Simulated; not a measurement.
# Collinear magnetic orders of GdCu

Wanted: the moments of GdCu and the energy of each order that was tried.

Method: LDA with U = 4.8 eV on Gd f; plane-wave spin-polarised DFT, collinear, default PAW files, self-consistent single point.

This is a report of a sequence of runs, with most program output left out.

In doubt: couplings from runs with rigid moments are approximate, which bears on exchange couplings and what follows from them.

## Step 1: Set-up

It takes space group Pm-3m (No. 221, cubic). The conventional cell has a = 3.502 Å, b = 3.502 Å, c = 3.502 Å, α = 90.00°, β = 90.00°, γ = 90.00°. Gd has 8 Cu at 3.03 Å nearest. Nearest to Cu lie 8 Gd at 3.03 Å. Farther neighbours are not listed.

Structure file:

```cif
data_structure
_symmetry_space_group_name_H-M 'Pm-3m'
_symmetry_Int_Tables_number 221
_cell_length_a 3.5020
_cell_length_b 3.5020
_cell_length_c 3.5020
_cell_angle_alpha 90.000
_cell_angle_beta 90.000
_cell_angle_gamma 90.000
_cell_volume 42.95
loop_
_atom_site_label
_atom_site_type_symbol
_atom_site_symmetry_multiplicity
_atom_site_Wyckoff_symbol
_atom_site_fract_x
_atom_site_fract_y
_atom_site_fract_z
_atom_site_occupancy
Gd1 Gd 1 b 0.50000 0.50000 0.50000 1
Cu1 Cu 1 a 0.00000 0.00000 0.00000 1
```

## Step 2: Run 1 (ferro +)

The density is converged from the given moments; the state reached depends on that start.

All moments start parallel, the simplest order.

The input, input.yaml:

```yaml
crystal:
  lattice:
    - [3.502, 0.0, 0.0]
    - [0.0, 3.502, 0.0]
    - [0.0, 0.0, 3.502]
  atoms:
    - { symbol: Gd, position: [0.5, 0.5, 0.5], spin: 7.0 }
    - { symbol: Cu, position: [0.0, 0.0, 0.0] }
magnetization:
  spin_polarized: true
kpoints:
  mp_grid: { grid: [12, 12, 12] }
hamiltonian:
  xc: lda
  hubbard: { sites: [{ species: Gd, l: f, u_eff: 4.8 }] }
scf:
  occupations: { method: fermi_dirac, width: 0.15 }
  lower_state_search: "off"
checkpoint:
  write: ground.run
  compress: false
  write_wavefunctions: false
  write_every: 100000
```

Command:

```
$ dft run input.yaml --threads 2 --pin off --max-ram 5120MiB --backend cpu --events-out ev --progress --plain --runs-dir out
```

Elapsed: 8.2 s, on 2 threads of Arm Neoverse V1, shared host; peak memory 0.46 GiB.

Site moment by atom:

```csv
atom,site moment (μB)
Gd1,7.15
Cu2,0.03
```

The run ends ferromagnetic, with moments up to 7.15 μB.

## Step 3: Start 2: antiferro q=(0,1/2,1/2) +−

Wavevectors q are in fractions of the reciprocal vectors of the first cell as typed.

Now an order with opposed moments, at the same cutoff and smearing.

The cell is doubled to 4 atoms to hold this order.

input.yaml, the sections that differ from step 2:

```yaml
crystal:
  lattice:
    - [3.502, 0.0, 0.0]
    - [0.0, 7.004, 0.0]
    - [0.0, 3.502, 3.502]
  atoms:
    - { symbol: Gd, position: [0.5, 0.0, 0.5], spin: 7.0 }
    - { symbol: Gd, position: [0.5, 0.5, 0.5], spin: -7.0 }
    - { symbol: Cu, position: [0.0, 0.0, 0.0] }
    - { symbol: Cu, position: [0.0, 0.5, 0.0] }
kpoints:
  mp_grid: { grid: [12, 6, 12] }
# magnetization, hamiltonian, scf, checkpoint: as in step 2
```

Run time: 38 s. Hardware: 2 threads; peak memory 1 GiB; 76 s of CPU time.

Site moment by atom:

```csv
atom,site moment (μB)
Gd1,7.14
Gd2,-7.14
Cu3,0.00
Cu4,0.00
```

The run ends antiferromagnetic, with moments up to 7.14 μB, 1.07 meV an atom below the first run in free energy.

## Step 4: Start 3: antiferro q=(0,0,1/2) +−

A self-consistent run from these starting moments shows which magnetic state they lead to.

The cell is doubled to 4 atoms to hold this order.

This run holds the same structure in another cell (b 7.004 → 3.502 Å, c 4.953 → 7.004 Å, α 45.0 → 90.0°).

input.yaml, the sections that differ from step 3:

```yaml
crystal:
  lattice:
    - [3.502, 0.0, 0.0]
    - [0.0, 3.502, 0.0]
    - [0.0, 0.0, 7.004]
  atoms:
    - { symbol: Gd, position: [0.5, 0.5, 0.25], spin: 7.0 }
    - { symbol: Gd, position: [0.5, 0.5, 0.75], spin: -7.0 }
    - { symbol: Cu, position: [0.0, 0.0, 0.0] }
    - { symbol: Cu, position: [0.0, 0.0, 0.5] }
kpoints:
  mp_grid: { grid: [12, 12, 6] }
# magnetization, hamiltonian, scf, checkpoint: as in step 3
```

Elapsed: 39 s, on 2 threads; peak memory 0.99 GiB; 77 s of CPU time.

Site moment by atom:

```csv
atom,site moment (μB)
Gd1,7.13
Gd2,-7.13
Cu3,0.00
Cu4,0.00
```

The run ends antiferromagnetic, with moments up to 7.13 μB, 3.51 meV an atom above the first run in free energy.

## Step 5: Run 4 (antiferro q=(1/2,1/2,1/2) +−)

The cell is doubled to 4 atoms to hold this order.

This run holds the same structure in another cell (a 3.502 → 7.004 Å, b 3.502 → 4.953 Å, c 7.004 → 4.953 Å, α 90.0 → 60.0°, β 90.0 → 45.0°, γ 90.0 → 45.0°).

input.yaml, the sections that differ from step 4:

```yaml
crystal:
  lattice:
    - [7.004, 0.0, 0.0]
    - [3.502, 3.502, 0.0]
    - [3.502, 0.0, 3.502]
  atoms:
    - { symbol: Gd, position: [0.75, 0.5, 0.5], spin: 7.0 }
    - { symbol: Gd, position: [0.25, 0.5, 0.5], spin: -7.0 }
    - { symbol: Cu, position: [0.0, 0.0, 0.0] }
    - { symbol: Cu, position: [0.5, 0.0, 0.0] }
kpoints:
  mp_grid: { grid: [6, 12, 12] }
# magnetization, hamiltonian, scf, checkpoint: as in step 4
```

The job ended after 19 s (2 threads; peak memory 0.63 GiB; 38 s of CPU time).

The run ends antiferromagnetic, with moments up to 7.08 μB, 9.55 meV an atom above the first run in free energy.

## Step 6: Ranking

Lowest of the starts tried; no proof of the ground state. Ranking, by row:

```csv
typed order,final state,order kept,energy over the lowest (meV an atom),energy (meV a magnetic atom),largest moment (μB),net moment (μB a cell),atoms
"antiferro q=(0,1/2,1/2) +-",antiferromagnetic,yes,0,0,7.142,0,4
ferro +,ferromagnetic,yes,1.071,2.142,7.147,7.386,2
"antiferro q=(0,0,1/2) +-",antiferromagnetic,yes,4.584,9.168,7.125,0,4
"antiferro q=(1/2,1/2,1/2) +-",antiferromagnetic,yes,10.62,21.24,7.085,0,4
```

## Step 7: Check by the couplings

Couplings from a run on the lowest state (rigid moments), the nearest shells, then any above a tenth of the largest J:

```csv
pair,distance (Å),mean J (meV),range within the shell (meV)
Gd–Gd,3.50,0.749,1.4
Gd–Gd,4.95,-0.102,0.091
Gd–Gd,6.07,0.583,0
Gd–Gd,7.00,0.210,0.064
Gd–Gd,7.83,-0.00260,0.0083
Gd–Gd,8.58,-0.108,0
Gd–Gd,9.91,-0.0032,0
Gd–Gd,10.51,-0.00827,0.15
```

With E = −Σ J e·e over ordered pairs, summed pair by pair out to 11.07 Å, the orders cost (meV a magnetic atom):

```csv
typed order,self-consistent,from the couplings
"antiferro q=(0,1/2,1/2) +-",0.0,0.0
ferro +,2.1,3.8
"antiferro q=(0,0,1/2) +-",9.2,9.0
"antiferro q=(1/2,1/2,1/2) +-",21.2,21.5
```

## Step 8: What came out

| Quantity | Value |
| --- | --- |
| lowest state found | antiferromagnetic (typed antiferro q=(0,1/2,1/2) +−) |
| largest site moment in that state | 7.14 μB |
| net moment a cell in that state | 0 μB |
| next state | ferromagnetic, 2.14 meV a magnetic atom higher |

In words: Of the runs that finished, the antiferromagnetic state from the start «antiferro q=(0,1/2,1/2) +−» lies lowest, with moments up to 7.14 μB, 2.1 meV a magnetic atom below the next, a ferromagnetic state. The moments on Gd change by no more than 1 % between the orders, so they keep their size. The couplings rank the orders as the self-consistent runs do; the largest miss is 1.63 meV, on an order at 2.14 meV. These are free energies at a smearing of 0.15 eV; extrapolated to zero width the step to the next state is 8.91 meV a magnetic atom.

To bear in mind: Only free energies at a smearing of 0.15 eV are compared; with states at the Fermi level the differences shift at zero width. Only 4 distinct end states were reached, which is no proof of the ground state: further patterns and wavevectors are not in the ranking. The cell is a database entry; whether it is the phase that this substance takes at low temperature was not checked, so the results belong to this structure alone. The program's own search for lower states was off in the run that this rests on. The 4f shell is half filled, so it carries no orbital moment to first order.

[Logs and program files are shortened in this print: banners, set-up blocks, solver, clock and traceback lines can be left out without a mark of their own.]

[Logs are printed without paths, hosts, clocks, repeated set-up lines and the standing remarks that a program may print on its own settings, such as how far it seeks lower states.]

[Hosts, paths, dates, database ids (printed as entryN), source tags and the programs' standing remarks are cut or masked in the printed files.]

[Where a cell is said to come from a database of computed structures, the database is the Materials Project.]
